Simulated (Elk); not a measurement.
# AgI: what the settings do to the optical spectrum

Aim: to see which settings the spectrum of AgI depends on, and what each costs. The cell comes from an older database entry, whose edges can differ from later determinations, mostly by under a per cent.

Main program and level: Elk 11.2.3 (patched build); DFT, LDA, all-electron APW+lo, Dirac cores, scalar-relativistic bands, independent-particle optical response without local fields.

The database entry behind the starting cell differs from later determinations by our own check (about 0.3 % short), so it need not match the best structure at ambient conditions.

## 1. The structure

Symmetry: F-43m, No. 216, cubic system. Conventional cell: a = 6.473 Å, b = 6.473 Å, c = 6.473 Å, α = 90.00°, β = 90.00°, γ = 90.00°. Nearest to I lie 4 Ag at 2.80 Å. Nearest to Ag lie 4 I at 2.80 Å. Farther neighbours and most contacts between anions are not listed.

## 2. Ground state

The self-consistent density comes first; it also tells whether there is a gap, which decides the occupations and the need for a Drude term.

This step: DFT, LDA, all-electron APW+lo, Dirac cores, scalar-relativistic bands, ground state (Elk 11.2.3 (patched build)).

elk.in

```
tasks
  0
  120

xctype
  3

nempty
  12

lorbcnd
  .true.

rgkmax
  7.0

swidth
  0.0018375

maxscl
  100

epsengy
  1e-05

sppath
  './'

avec
  0.000000000000 6.116098602351 6.116098602351
  6.116098602351 0.000000000000 6.116098602351
  6.116098602351 6.116098602351 0.000000000000

atoms
  2
  'I.in'
  1
  0.750000000000 0.750000000000 0.750000000000   0.000 0.000 0.000
  'Ag.in'
  1
  0.000000000000 0.000000000000 0.000000000000   0.000 0.000 0.000

ngridk
  9 9 9
```

On the command line:

```console
$ OMP_NUM_THREADS=4 elk
```

Numbers of over 12 decimals in the logs are rounded to 6 here.

Log:

```text
┌─────────────────────────┐
│ Elk code version 11.2.3 │
└─────────────────────────┘

All units are atomic (Hartree, Bohr, etc.)

┌─────────────────────────────────────────────────┐
│ Ground-state run starting from atomic densities │
└─────────────────────────────────────────────────┘

Lattice vectors :
   0.000000000       6.116098602       6.116098602
   6.116098602       0.000000000       6.116098602
   6.116098602       6.116098602       0.000000000

Reciprocal lattice vectors :
 -0.5136595823      0.5136595823      0.5136595823
[...]
interstitial                :    3.142205047
 muffin-tins (core leakage)
  species : 1 (I)
   atom 1                    :    50.94946563     (  0.1976051844E-03)
  species : 2 (Ag)
   atom 1                    :    45.90832932     ( -0.5336276661E-05)
 total in muffin-tins        :    96.85779495
 total calculated charge     :    99.99966985
 total charge                :    100.0000000
 error                       :   0.3301545078E-03

┌──────────────────────────────┐
│ Self-consistent loop stopped │
└──────────────────────────────┘

Warning : core states of species 1 leak from the muffin-tin :   0.1976051844E-03

Wrote STATE.OUT
[key lines of the parts left out:]
total energy                :     -12425.732266916
```

Elapsed: 14 s, on 4 threads of Arm Neoverse V1, shared host; peak memory 0.1 GiB; 51 s of CPU time.

Read-outs, printed or worked out from the files:

```
total energy           : -12426 Ha
Fermi energy           : 2.696 eV
DOS at the Fermi level : 8.20e-6 states/eV/cell
gap on the k-mesh      : 1.047 eV
direct gap on the mesh : 1.047 eV
```

There is a gap, 1.05 eV on this mesh (points off the mesh can give less), so no carriers' term is needed.

## 3. Independent particles

The spectrum is a sum over vertical transitions between filled and empty bands at the fixed density, so many empty bands are needed.

This step: DFT, LDA, all-electron APW+lo, Dirac cores, scalar-relativistic bands, independent-particle optical response without local fields (Elk 11.2.3 (patched build)).

elk.in, as its differences from that of step 2:

```diff
@@ -1,4 +1,6 @@
 tasks
-  0
-  120
+  121
+
+optcomp
+  1 1
 
@@ -17,9 +19,7 @@
 swidth
-  0.0018375
+  0.0055124
 
-maxscl
-  100
-
-epsengy
-  1e-05
+wplot
+  400 100 0
+  0.0 0.58799
```

On the command line:

```console
$ OMP_NUM_THREADS=4 elk
```

Log:

```text
┌─────────────────────────────────┐
│ Elk code version 11.2.3 started │
└─────────────────────────────────┘

┌────────────────────┐
│ Current task : 121 │
└────────────────────┘

Info(findsymcrys): atomic basis shift (lattice) :
  0.2500000000      0.2500000000      0.2500000000
See GEOMETRY.OUT for new atomic positions

Info(dielectric):
 dielectric tensor written to EPSILON_ij.OUT
 optical conductivity written to SIGMA_ij.OUT
 for components
  i = 1, j = 1

┌──────────────────┐
│ Elk code stopped │
└──────────────────┘
```

It took 1.3 s on 4 threads; peak memory 0.04 GiB; 5.5 s of CPU time.

Read-outs, printed or worked out from the files:

- electronic dielectric constant ε∞, mean over x, y and z (by symmetry where fewer were run): 6.208

The Im ε, E ∥ x has structure finer than the step of the table below, so its rows give means over 0.5 eV, whole bins alone (the curve runs from 0 to 16.0 eV). Peaks (eV: height): 3.64: 4.50, 5.32: 8.32, 6.52: 8.46.

Sum at mesh points, not converged in k; values under the direct gap are tails of Lorentzian lines. Table of Im ε, E ∥ x by photon energy; means over each step:

```tsv
photon energy (eV)	Im ε, E ∥ x
0.5	0.128
1.0	0.746
1.5	1.10
2.0	1.41
2.5	1.85
3.0	2.97
3.5	3.58
4.0	3.37
4.5	3.77
5.0	5.45
5.5	7.10
6.0	6.31
6.5	7.95
7.0	6.74
7.5	5.69
8.0	4.08
8.5	2.87
9.0	2.27
9.5	2.49
10.0	1.94
10.5	1.81
11.0	1.29
11.5	1.07
12.0	1.03
12.5	0.915
13.0	0.823
13.5	0.895
14.0	0.885
14.5	1.03
15.0	1.10
15.5	0.904
```

## 4. RPA with local fields

Local fields let the induced charge screen the field inside the cell, which as a rule lowers ε, most along directions where the density is uneven.

This step: DFT, LDA, all-electron APW+lo, Dirac cores, scalar-relativistic bands, RPA, optical limit (Elk 11.2.3 (patched build)).

elk.in, as its differences from that of step 3:

```diff
@@ -1,3 +1,9 @@
 tasks
-  121
+  320
+
+fxctype
+  1
+
+gmaxrf
+  2.0
```

On the command line:

```console
$ OMP_NUM_THREADS=4 elk
```

Log:

```text
┌─────────────────────────────────┐
│ Elk code version 11.2.3 started │
└─────────────────────────────────┘

┌────────────────────┐
│ Current task : 320 │
└────────────────────┘

Info(findsymcrys): atomic basis shift (lattice) :
  0.2500000000      0.2500000000      0.2500000000
See GEOMETRY.OUT for new atomic positions

Info(tddftlr):
 Dielectric tensor written to EPSILON_TDDFT_ij.OUT
 Inverse written to EPSINV_TDDFT_ij.OUT
 Macroscopic part written to EPSM_TDDFT_ij.OUT
 for components
  i = 1, j = 1

 Faraday angle parameters Δδ and Δβ written to FARADAY.OUT
 MOKE Kerr angle written to KERR_TDDFT.OUT
 Magnetic linear dichroism (MLD) spectrum written to MLD.OUT

 Note that the q-vector is zero and therefore the head of the
 tensor is a 3 × 3 matrix and the wings are 3 × ngrf matrices

┌──────────────────┐
│ Elk code stopped │
└──────────────────┘
```

The job ended after 4.5 min (4 threads; peak memory 0.13 GiB).

Read-outs, printed or worked out from the files:

- electronic dielectric constant ε∞, mean over x, y and z (by symmetry where fewer were run): 5.598

The runs together. Table of Im ε by photon energy; read off at these points:

```tsv
photon energy (eV)	base run	RPA with local fields
0.00	0	-
0.50	0.112	0.111
1.00	1.03	1.04
1.50	0.870	0.869
1.72	2.06	2.08
2.00	1.27	1.27
2.50	1.80	1.78
3.00	3.29	3.20
3.08	3.60	3.53
3.50	3.58	3.37
3.64	4.50	4.35
4.00	3.26	3.24
4.50	4.09	3.66
5.00	4.98	4.00
5.32	8.32	6.42
5.36	8.26	6.49
5.50	6.73	5.50
6.00	6.12	4.43
6.50	8.42	5.21
7.00	6.46	4.56
7.50	5.70	3.98
8.00	3.88	4.10
8.50	2.81	2.96
9.00	2.16	1.92
9.50	2.71	2.39
10.00	1.91	1.84
10.50	1.87	1.86
11.00	1.26	1.31
11.50	1.01	1.03
12.00	1.07	1.10
12.50	0.917	0.835
13.00	0.803	0.748
13.50	0.923	0.799
14.00	0.872	0.726
14.50	1.03	0.769
15.00	1.10	0.923
15.50	0.875	0.869
```

ε∞ goes from 6.21 to 5.60, at 18 times the base run's time with the bands' step included (this step alone took 4.5 min, against 1.3 s).

## 5. Bootstrap kernel

A long-range kernel whose strength is iterated with ε.

This step: DFT, LDA, all-electron APW+lo, Dirac cores, scalar-relativistic bands, linear-response TDDFT with the bootstrap kernel, optical limit (Elk 11.2.3 (patched build)).

elk.in, as its differences from that of step 4:

```diff
@@ -4,3 +4,3 @@
 fxctype
-  1
+  210
```

On the command line:

```console
$ OMP_NUM_THREADS=4 elk
```

Log:

```text
┌─────────────────────────────────┐
│ Elk code version 11.2.3 started │
└─────────────────────────────────┘

┌────────────────────┐
│ Current task : 320 │
└────────────────────┘

Info(findsymcrys): atomic basis shift (lattice) :
  0.2500000000      0.2500000000      0.2500000000
See GEOMETRY.OUT for new atomic positions
Info(tddftlr): done 10 bootstrap iterations
 head of matrix v⁻¹⸍² f_xc v⁻¹⸍² :   0.1387787660
  multiplied by -4π gives α :   -1.743945407

Info(tddftlr):
 Dielectric tensor written to EPSILON_TDDFT_ij.OUT
 Inverse written to EPSINV_TDDFT_ij.OUT
 Macroscopic part written to EPSM_TDDFT_ij.OUT
 for components
  i = 1, j = 1

 Faraday angle parameters Δδ and Δβ written to FARADAY.OUT
 MOKE Kerr angle written to KERR_TDDFT.OUT
 Magnetic linear dichroism (MLD) spectrum written to MLD.OUT

 Note that the q-vector is zero and therefore the head of the
 tensor is a 3 × 3 matrix and the wings are 3 × ngrf matrices

┌──────────────────┐
│ Elk code stopped │
└──────────────────┘
```

The job ended after 4.3 min (4 threads; peak memory 0.13 GiB).

This step gave:

- electronic dielectric constant ε∞, mean over x, y and z (by symmetry where fewer were run): 6.265

The Im ε has structure finer than the step of the table below, so its rows give means over 0.5 eV, whole bins alone (the curve runs from 0.0400 to 16.0 eV). Peaks (eV: height): RPA with local fields 1.72: 2.08, 3.08: 3.53, 3.64: 4.35, 5.36: 6.49, 6.60: 5.38; bootstrap kernel 1.72: 2.76, 3.08: 4.57, 3.60: 5.47, 5.32: 7.21, 6.56: 5.58.

The runs together. Im ε against photon energy; means over each step:

```tsv
photon energy (eV)	RPA with local fields	bootstrap kernel
0.5	0.127	0.170
1.0	0.755	1.01
1.5	1.11	1.51
2.0	1.42	1.86
2.5	1.82	2.44
3.0	2.90	3.82
3.5	3.43	4.37
4.0	3.31	3.85
4.5	3.39	4.11
5.0	4.37	5.35
5.5	5.61	5.97
6.0	4.49	4.66
6.5	5.02	5.26
7.0	4.76	4.66
7.5	4.18	4.10
8.0	4.00	3.70
8.5	2.96	2.67
9.0	2.05	1.91
9.5	2.24	2.12
10.0	1.86	1.75
10.5	1.83	1.72
11.0	1.38	1.29
11.5	1.09	1.03
12.0	1.03	0.984
12.5	0.844	0.813
13.0	0.772	0.751
13.5	0.791	0.777
14.0	0.740	0.729
14.5	0.796	0.796
15.0	0.947	0.940
15.5	0.872	0.851
```

Against “RPA with local fields”: ε∞ goes from 5.60 to 6.27, at about the same cost with the bands' step included (this step alone took 4.3 min, against 4.5 min).

## 6. Ground state with PBE

The potential changes, so the ground state is converged anew from the last density.

This step: DFT, PBE, all-electron APW+lo, Dirac cores, scalar-relativistic bands, ground state (Elk 11.2.3 (patched build)).

elk.in, as its differences from that of step 5:

```diff
@@ -1,15 +1,7 @@
 tasks
-  320
-
-fxctype
-  210
-
-gmaxrf
-  2.0
-
-optcomp
-  1 1
+  1
+  120
 
 xctype
-  3
+  20
 
@@ -25,7 +17,9 @@
 swidth
-  0.0055124
+  0.0018375
 
-wplot
-  400 100 0
-  0.0 0.58799
+maxscl
+  100
+
+epsengy
+  1e-05
```

On the command line:

```console
$ OMP_NUM_THREADS=4 elk
```

Log:

```text
9
 Hartree                     :      3924.0061596105
 Madelung                    :     -15102.908826946
 xc potential                :     -427.82615021404
 exchange                    :     -325.63842793144
 correlation                 :     -5.372973
 electron entropic           :    -0.88679439886391E-08
 total energy                :     -12433.500441861

Density of states at Fermi energy :   0.2173023794E-03
 (states/Hartree/unit cell)

Estimated indirect band gap :   0.3857567947E-01
 from k-point 1 to k-point 1
[...]
interstitial                :    3.131035257
 muffin-tins (core leakage)
  species : 1 (I)
   atom 1                    :    50.96176167     (  0.1999055800E-03)
  species : 2 (Ag)
   atom 1                    :    45.90720307     ( -0.3322600293E-06)
 total in muffin-tins        :    96.86896474
 total calculated charge     :    99.99963879
 total charge                :    100.0000000
 error                       :   0.3612050143E-03

┌──────────────────────────────┐
│ Self-consistent loop stopped │
└──────────────────────────────┘

Warning : core states of species 1 leak from the muffin-tin :   0.1999055800E-03

Wrote STATE.OUT
[key lines of the parts left out:]
total energy                :     -12436.376155991
```

It took 18 s on 4 threads; peak memory 0.11 GiB.

Numbers from this step:

```
total energy           : -12436 Ha
Fermi energy           : 3.131 eV
DOS at the Fermi level : 5.87e-7 states/eV/cell
gap on the k-mesh      : 1.311 eV
direct gap on the mesh : 1.311 eV
```

With PBE the gap on the mesh is 1.31 eV, against 1.05 eV in the first ground state.

## 7. Functional PBE

The cell stays as it is, so only the potential changes with the functional.

This step: DFT, PBE, all-electron APW+lo, Dirac cores, scalar-relativistic bands, independent-particle optical response without local fields (Elk 11.2.3 (patched build)).

elk.in, as its differences from that of step 6:

```diff
@@ -1,4 +1,6 @@
 tasks
-  1
-  120
+  121
+
+optcomp
+  1 1
 
@@ -17,9 +19,7 @@
 swidth
-  0.0018375
+  0.0055124
 
-maxscl
-  100
-
-epsengy
-  1e-05
+wplot
+  400 100 0
+  0.0 0.58799
```

On the command line:

```console
$ OMP_NUM_THREADS=4 elk
```

Log:

```text
┌─────────────────────────────────┐
│ Elk code version 11.2.3 started │
└─────────────────────────────────┘

Info(readinput): the functional depends on the density's gradient
 muffin-tin radial points multiplied by    2.00000
 (not where nrmtscf is given)

┌────────────────────┐
│ Current task : 121 │
└────────────────────┘

Info(findsymcrys): atomic basis shift (lattice) :
  0.2500000000      0.2500000000      0.2500000000
See GEOMETRY.OUT for new atomic positions

Info(dielectric):
 dielectric tensor written to EPSILON_ij.OUT
 optical conductivity written to SIGMA_ij.OUT
 for components
  i = 1, j = 1

┌──────────────────┐
│ Elk code stopped │
└──────────────────┘
```

Run time: 1.5 s. Hardware: 4 threads; peak memory 0.04 GiB.

Read-outs, printed or worked out from the files:

```
electronic dielectric constant ε∞, mean over x, y and z (by symmetry where fewer were run) : 5.687
main peak of Im epsilon, first axis                                                        : 6.649 eV
```

The Im ε has structure finer than the step of the table below, so its rows give means over 0.5 eV, whole bins alone (the curve runs from 0 to 16.0 eV). Peaks (eV: height): base run 3.64: 4.50, 5.32: 8.32, 6.52: 8.46; functional PBE 3.80: 4.27, 5.48: 8.26, 6.64: 8.40.

The runs together. The Im ε by photon energy; means over each step:

```tsv
photon energy (eV)	base run	functional PBE
0.5	0.128	0.0567
1.0	0.746	0.268
1.5	1.10	0.631
2.0	1.41	1.30
2.5	1.85	1.45
3.0	2.97	2.30
3.5	3.58	3.04
4.0	3.37	3.72
4.5	3.77	3.27
5.0	5.45	4.38
5.5	7.10	7.16
6.0	6.31	6.19
6.5	7.95	7.47
7.0	6.74	7.15
7.5	5.69	5.75
8.0	4.08	4.62
8.5	2.87	3.10
9.0	2.27	2.26
9.5	2.49	2.58
10.0	1.94	2.02
10.5	1.81	1.92
11.0	1.29	1.39
11.5	1.07	1.11
12.0	1.03	1.06
12.5	0.915	0.934
13.0	0.823	0.850
13.5	0.895	0.894
14.0	0.885	0.897
14.5	1.03	1.03
15.0	1.10	1.11
15.5	0.904	0.910
```

ε∞ goes from 6.21 to 5.69, at 1.3 times the base run's time with the bands' step included (this step alone took 1.5 s, against 1.3 s).

## 8. Ground state with TB-mBJ

This step: DFT, mBJ, all-electron APW+lo, Dirac cores, scalar-relativistic bands, ground state (Elk 11.2.3 (patched build)).

elk.in, as its differences from that of step 7:

```diff
@@ -1,9 +1,10 @@
 tasks
-  121
-
-optcomp
-  1 1
+  1
+  120
 
 xctype
-  20
+  100 208 12
+
+metagga
+  .true.
 
@@ -19,7 +20,9 @@
 swidth
-  0.0055124
+  0.0018375
 
-wplot
-  400 100 0
-  0.0 0.58799
+maxscl
+  100
+
+epsengy
+  1e-05
```

On the command line:

```console
$ OMP_NUM_THREADS=4 elk
```

Log:

```text
ial                :     -437.69373671303
 exchange                    :      0.000000
 correlation                 :      0.000000
 electron entropic           :    -0.68649559284633E-09
 total energy                :     -12099.969440806

Density of states at Fermi energy :   0.1367532410E-04
 (states/Hartree/unit cell)

Estimated indirect band gap :   0.4876547712E-01
 from k-point 1 to k-point 1
Estimated direct band gap   :   0.4876547712E-01
 at k-point 1

Charges :
 core                        :    64.00000000
[...]
muffin-tins (core leakage)
  species : 1 (I)
   atom 1                    :    51.15846266     (  0.1934292489E-03)
  species : 2 (Ag)
   atom 1                    :    45.89655565     ( -0.3221872902E-07)
 total in muffin-tins        :    97.05501831
 total calculated charge     :    99.99962179
 total charge                :    100.0000000
 error                       :   0.3782132306E-03

Tran-Blaha '09 constant c :    1.286775428

┌──────────────────────────────┐
│ Self-consistent loop stopped │
└──────────────────────────────┘

Warning : core states of species 1 leak from the muffin-tin :   0.1934292489E-03

Wrote STATE.OUT
[key lines of the parts left out:]
total energy                :     -12104.710592894
```

It took 2.1 min on 4 threads; peak memory 0.24 GiB.

This step gave:

| Quantity | Value |
| --- | --- |
| Fermi energy | 4.044 eV |
| DOS at the Fermi level | 2.00e-9 states/eV/cell |
| gap on the k-mesh | 2.959 eV |
| direct gap on the mesh | 2.959 eV |

With TB-mBJ the gap on the mesh is 2.96 eV, against 1.05 eV in the first ground state.

## 9. Functional TB-mBJ

TB-mBJ opens gaps towards measured values at semilocal cost, and tends to narrow the bands.

This step: DFT, mBJ, all-electron APW+lo, Dirac cores, scalar-relativistic bands, independent-particle optical response without local fields (Elk 11.2.3 (patched build)).

elk.in, as its differences from that of step 8:

```diff
@@ -1,4 +1,6 @@
 tasks
-  1
-  120
+  121
+
+optcomp
+  1 1
 
@@ -20,9 +22,7 @@
 swidth
-  0.0018375
+  0.0055124
 
-maxscl
-  100
-
-epsengy
-  1e-05
+wplot
+  400 100 0
+  0.0 0.58799
```

On the command line:

```console
$ OMP_NUM_THREADS=4 elk
```

Log:

```text
┌─────────────────────────────────┐
│ Elk code version 11.2.3 started │
└─────────────────────────────────┘

Info(readinput): parameters set by metagga option
 lmaxi : 2
 gmaxvr :    16.00000000
 nrmtscf :    3.000000000
 msmgmt : 4
 epspot :    1000000.000
 epsengy :   0.1000000000E-05
 rminall :   0.1000000000E-04

┌────────────────────┐
│ Current task : 121 │
└────────────────────┘

Info(findsymcrys): atomic basis shift (lattice) :
  0.2500000000      0.2500000000      0.2500000000
See GEOMETRY.OUT for new atomic positions

Info(dielectric):
 dielectric tensor written to EPSILON_ij.OUT
 optical conductivity written to SIGMA_ij.OUT
 for components
  i = 1, j = 1

┌──────────────────┐
│ Elk code stopped │
└──────────────────┘
```

The job ended after 1.6 s (4 threads; peak memory 0.06 GiB).

This step gave:

| Item | Value |
| --- | --- |
| electronic dielectric constant ε∞, mean over x, y and z (by symmetry where fewer were run) | 4.014 |
| main peak of Im epsilon, first axis | 7.422 eV |

TB-mBJ gaps from this build of Elk lie 0.1 to 0.25 eV off published all-electron values in test cases.

The Im ε has structure finer than the step of the table below, so its rows give means over 0.5 eV, whole bins alone (the curve runs from 0 to 16.0 eV). Peaks (eV: height): base run 3.64: 4.50, 5.32: 8.32, 6.52: 8.46; functional TB-mBJ 5.08: 3.27, 6.44: 6.51, 7.44: 7.45.

The runs together. Table of Im ε by photon energy; means over each step:

```tsv
photon energy (eV)	base run	functional TB-mBJ
0.5	0.128	0.0102
1.0	0.746	0.0215
1.5	1.10	0.0357
2.0	1.41	0.0566
2.5	1.85	0.102
3.0	2.97	0.272
3.5	3.58	0.670
4.0	3.37	0.973
4.5	3.77	1.80
5.0	5.45	2.71
5.5	7.10	2.64
6.0	6.31	4.39
6.5	7.95	5.94
7.0	6.74	5.41
7.5	5.69	6.97
8.0	4.08	5.56
8.5	2.87	5.13
9.0	2.27	4.19
9.5	2.49	2.64
10.0	1.94	2.69
10.5	1.81	2.26
11.0	1.29	2.08
11.5	1.07	1.75
12.0	1.03	1.45
12.5	0.915	1.14
13.0	0.823	1.06
13.5	0.895	1.04
14.0	0.885	0.971
14.5	1.03	1.05
15.0	1.10	1.06
15.5	0.904	0.876
```

ε∞ goes from 6.21 to 4.01, at 8.2 times the base run's time with the bands' step included (this step alone took 1.6 s, against 1.3 s).

(Continued in part 2 of 2.)

[Machine, clock and banner lines and Python warnings are left out of the logs.]

[Logs are printed without paths, hosts, clocks, repeated set-up lines and the standing remarks that a program may print on its own settings, such as how far it seeks lower states.]

[Hosts, paths, dates, database ids (printed as entryN), source tags and the programs' standing remarks are cut or masked in the printed files.]
